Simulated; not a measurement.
# MgPd3: unfolded bands, part 3 of 3

Aim: the bands of MgPd3 unfolded onto the small cell's zone, to see what the superstructure does to them.

DFT, LDA, plane-wave PAW, default files, scalar-relativistic (the session's first sound run).

So far. Step 2 (Effective bands): At this lattice the functional leaves a pressure of -8.1 GPa, which narrows the bands against the functional's own equilibrium. At the Fermi level the DOS is 8.69 states/eV a cell, and on the broadened curves Pd 4d holds 87 % of the total there.

### Step 4. Other settings: kpoints.mp_grid.grid = [18, 18, 18]

This step: DFT, LDA, plane-wave PAW, default files, scalar-relativistic; changed: kpoints.mp_grid.grid = [18, 18, 18].

Some settings are changed to see whether the read-outs move.

Contents of input.yaml:

```yaml
crystal:
  lattice:
    - [-1.9653027398, 1.9653027398, 7.8962177233]
    - [1.9653027398, -1.9653027398, 7.8962177233]
    - [1.9653027398, 1.9653027398, -7.8962177233]
  atoms:
    - { symbol: Pd, position: [0.62533074, 0.62533074, 0.0] }
    - { symbol: Pd, position: [0.37466926, 0.37466926, 0.0] }
    - { symbol: Pd, position: [0.75, 0.25, 0.5] }
    - { symbol: Pd, position: [0.25, 0.75, 0.5] }
    - { symbol: Pd, position: [0.5, 0.0, 0.5] }
    - { symbol: Pd, position: [0.0, 0.5, 0.5] }
    - { symbol: Mg, position: [0.87642897, 0.87642897, 0.0] }
    - { symbol: Mg, position: [0.12357103, 0.12357103, 0.0] }
kpoints:
  mp_grid: { grid: [18, 18, 18] }
scf:
  occupations: { method: fermi_dirac, width: 0.05 }
  n_extra_bands: 11
hamiltonian:
  xc: lda
  pseudopotentials: { kind: paw }
output:
  forces: true
  stress: true
  eigenstates:
    kpoints:
      - [0.0, 0.0, 0.0]
      - [0.12481475, -0.12481475, 0.12481475]
      - [0.2496295, -0.2496295, 0.2496295]
      - [0.37444425, -0.37444425, 0.37444425]
      - [0.499259, -0.499259, 0.499259]
      - [-0.3124085, -0.1861115, 0.3109265]
      # [... 12 more points ...]
      - [0.24963, -0.24963, -0.251112]
      - [0.3744445, -0.3744445, -0.3759265]
    e_range: [-9.0, 4.0]
    unfold: { supercell_matrix: [[3, 1, -2], [1, 3, -2], [-2, -2, 3]] }
```

Command:

```console
dft run input.yaml --threads 4 --pin off --max-ram 10240MiB --backend cpu --events-out ev --progress --plain --runs-dir out
```

Numbers of over 12 decimals in the logs are rounded to 6 here.

What it wrote:

```text
[...]
Crystal: 8 atoms, lattice volume = 121.994 Å³
Basis set: ecut = 420 eV, 2415 PW (Γ), FFT grids on a1+a3, a2+a3, a3
Bands: 75, of which v1, the nominal top of the filled ones, is band 64 counted from 1 (63 counted from 0)
Symmetry: 16 space group operations
[...]
k-points: 480 of 5832
[...]
SCF iter   1: F=—  HF=-44874.524926 eV  |F-HF|=—  |Δ(HF+E_count)|=         —  Δρ=1.50e-2  dr2=3.43e-1  ethr=1.77e-3  ⟨swp⟩=5.8  Hψ=128966  notcnv=0  defer=412
[...]
SCF iter   8: F=-44874.461677 eV  HF=-44874.461677 eV  |F-HF|=7.49e-9  |Δ(HF+E_count)|=   3.98e-8  Δρ=2.22e-6  dr2=1.12e-8  ethr=7.81e-11  ⟨swp⟩=8.7  Hψ=130521  notcnv=0
SCF 1 converged in 8 iterations: F = -44874.461677 eV  dr2 = 1.12e-8
[...]
SCF converged after 8 iterations
Free energy (F): -44874.461677 eV
[...]
Internal energy: -44874.395074 eV  (E = F + TS)
E sigma→0 (E₀):  -44874.428376 eV
Entropy (-TS):   -0.066603 eV (-8.325 meV/atom)
Fermi energy:    16.042366 eV
[...]
--- Forces (eV/Å), atoms counted from 1 ---
  atom   1  Pd     0.00000000     0.00000000     0.03447302
  atom   2  Pd    -0.00000000     0.00000000    -0.03447302
  atom   3  Pd     0.00000000    -0.00000000     0.00000000
  atom   4  Pd    -0.00000000     0.00000000    -0.00000000
  atom   5  Pd    -0.00000000     0.00000000     0.00000000
  atom   6  Pd    -0.00000000    -0.00000000    -0.00000000
  atom   7  Mg     0.00000000    -0.00000000     0.00903266
  atom   8  Mg    -0.00000000    -0.00000000    -0.00903266
  max |Σ_I F_I| component: 3.04e-18 eV/Å
--- Stress (GPa, compression-positive) ---
       -7.968870       0.000000       0.000000
        0.000000      -7.968870      -0.000000
        0.000000      -0.000000      -8.308810
  P = ⅓ Tr σ = -8.0822 GPa (-80.822 kbar)
--- Band table (eV; the first three rows and the last of 480) ---
  k-point 0: bands = [... 60 lower, 15.5541, 15.5541, 15.6853, 16.3383, 16.4040, 18.5627, 20.2451, 20.2451, ... 7 higher]
  k-point 1: bands = [... 60 lower, 15.4546, 15.5267, 15.6477, 16.2735, 16.3013, 18.7461, 20.0910, 20.1134, ... 7 higher]
  k-point 2: bands = [... 60 lower, 15.3660, 15.3787, 15.5074, 16.1053, 16.1685, 19.1205, 19.7000, 19.7972, ... 7 higher]
  k-point 479: bands = [... 60 lower, 16.0716, 16.0716, 16.2143, 16.2924, 16.3383, 16.4040, 18.6374, 18.6374, ... 7 higher]
```

Run time: 46 s. Hardware: 4 threads of Intel Xeon Platinum 8488C (Sapphire Rapids), shared host; peak memory 2.7 GiB.

This step gave:

* free energy: -44874.4617 eV
* energy at zero smearing: -44874.4284 eV
* smearing term TS: 0.06660 eV
* Fermi energy: 16.04 eV
* pressure: -8.082 GPa

A(k,E), total over k along the path and E. Zero: Fermi level.

Values in eV⁻¹, 12 rows by 16 columns, each cell a mean:
```
0.04 0.06 0.16 0.10 0.06 0.05 0.08 0.05 0.03 0.05 0.12 0.35 0.29 0.04 0.05 0.11
0.08 0.08 0.65 0.66 0.25 0.14 0.13 0.08 0.08 0.08 0.23 0.71 0.16 0.16 0.27 0.67
0.67 0.49 0.97 0.85 0.79 0.40 0.42 0.45 0.69 0.42 0.58 0.74 0.56 0.50 0.61 0.77
1.03 1.12 0.79 0.36 0.68 0.92 1.06 1.33 1.06 1.44 1.60 0.68 0.63 0.65 0.64 0.40
1.29 1.27 0.42 0.25 0.42 0.58 0.75 0.94 1.23 0.90 0.81 0.85 0.93 0.67 0.56 0.27
0.27 0.44 0.23 0.13 0.42 0.75 1.21 0.67 0.29 0.65 0.55 0.65 0.87 1.11 0.67 0.15
0.57 0.57 1.00 1.09 1.10 1.02 0.57 0.52 0.56 0.47 0.40 0.43 0.73 0.90 1.04 1.08
0.14 0.49 0.63 0.58 0.40 0.25 0.46 0.30 0.15 0.20 0.63 0.57 0.32 0.16 0.29 0.58
0.08 0.15 0.10 0.12 0.07 0.05 0.06 0.15 0.07 0.45 0.22 0.11 0.06 0.04 0.06 0.12
0.39 0.39 0.03 0.04 0.03 0.02 0.02 0.59 0.39 0.40 0.04 0.03 0.02 0.02 0.02 0.04
0.56 0.05 0.02 0.02 0.01 0.01 0.01 0.06 0.58 0.08 0.02 0.01 0.01 0.01 0.01 0.02
0.05 0.02 0.01 0.01 0.01 0.01 0.01 0.02 0.05 0.02 0.01 0.01 0.01 0.01 0.01 0.01
```
Columns: k along the path (Å⁻¹) from 0 to 7.16 (not evenly spaced); rows upwards: E (eV) from -8.7 to 1.77.

Peaks of A(k,E) at the labelled points: for each region the eleven nearest the zero at most, each over 6 % of that point's highest, and the highest may be left out; weight and spread sum the levels within three half widths or 0.3 eV, so near peaks share levels. Peaks of the spectral function:

```csv
point,weight on,E (eV),A (1/eV),weight near the peak,rms spread of levels (eV)
Γ,total,-7.2,1.575,0.984,0
Γ,total,-3.96,0.754,0.706,0.212
Γ,total,-2.08,2.051,1.71,0.166
Γ,total,-0.84,1.686,1.321,0.171
X,total,-5.06,0.703,0.368,0
X,total,-4.18,2.172,1.403,0.046
X,total,-1.94,0.373,0.303,0.183
X,total,-1.62,0.358,0.304,0.187
X,total,-0.94,0.412,0.212,0.148
X,total,0.02,1.619,1.451,0.171
U,total,-4.48,0.662,0.574,0.247
U,total,-3.66,1.559,1.415,0.208
U,total,-2.8,0.449,0.163,0.115
U,total,-2.08,0.714,0.424,0.127
U,total,-0.98,1.121,1.301,0.324
U,total,-0.42,0.717,1.113,0.367
U,total,-0.06,0.544,0.527,0.208
K,total,-4.26,0.85,1.41,0.253
K,total,-3.76,1.659,1.669,0.328
K,total,-3.28,0.806,1.414,0.286
K,total,-2.48,0.524,0.588,0.289
K,total,-2.08,0.745,0.544,0.231
K,total,-1.24,1.211,1.152,0.209
K,total,0,0.486,0.272,0.102
L,total,-5.04,0.673,0.36,0.017
L,total,-4.4,0.938,0.638,0.099
L,total,-2.66,1.265,1.203,0.258
L,total,-2.28,0.873,1.2,0.305
L,total,-1.64,0.712,0.646,0.322
L,total,-1.06,0.803,0.679,0.257
L,total,-0.08,1.378,1.436,0.198
L,total,0.22,1.516,1.764,0.321
L,total,0.72,0.795,1.087,0.237
W,total,-3.98,1.167,1.143,0.28
W,total,-3.4,1.463,1.846,0.401
W,total,-2.82,0.908,1.272,0.382
W,total,-2.48,1.058,1.021,0.254
W,total,-1.22,1.022,0.738,0.209
W,total,-0.02,0.871,0.516,0
```

Levels are drawn here with a half width of 0.2 eV, so heights of A(k,E) don't compare between steps with other widths.

The free energy moves by 0.1 meV an atom against the base run.

### Step 5. Outcome

```json
{
 "least gap of the main run, on its meshes and path": "under 0.05 eV or none",
 "weight of the stored levels near the edges (6 eV each way at most) held by levels of under half a state": "72 %, in 21.9 levels a point",
 "strongest listed peak within 13 eV of the zero, at 1486.7 eV": "1.4 eV binding, mostly Pd 4d",
 "strongest listed peak within 13 eV of the zero, at 21.2 eV": "1.4 eV binding, mostly Pd 4d",
 "Pd 4d centre of the filled part": "-2.45 eV (9.6 states an atom)"
}
```

In MgPd3, 7 % of the unfolded weight of the stored levels near the edges (6 eV each way at most) lies in levels of weight 0.8 or more, which follow one band of the small cell, and 72 % in levels under 0.5; close or degenerate levels can share a band's weight without a visible splitting, and the cell has no clear gap on its mesh. The structure comes from a computed Materials Project entry, not from a measurement. The small cell is a construct: the lattice that results if the sites told apart by the superstructure are taken as alike. No such crystal need exist. Point labels of the unfolded spectra are those of the small cell's ideal zone; band tables of other cells use their own zones, and a strained cell shifts the points a little. In an ordered cell, fractional weights come from the new period, which folds the small cell's bands onto each other and mixes them.

[Logs are printed without paths, hosts, clocks, repeated set-up lines and the standing remarks that a program may print on its own settings, such as how far it seeks lower states.]

[Hosts, paths, dates, database ids (printed as entryN), source tags and the programs' standing remarks are cut or masked in the printed files.]

[Maps of the electrostatic potential energy from the program leave out the sawtooth potential of an applied field or a dipole correction, so their vacuum need not be flat; work functions include it.]
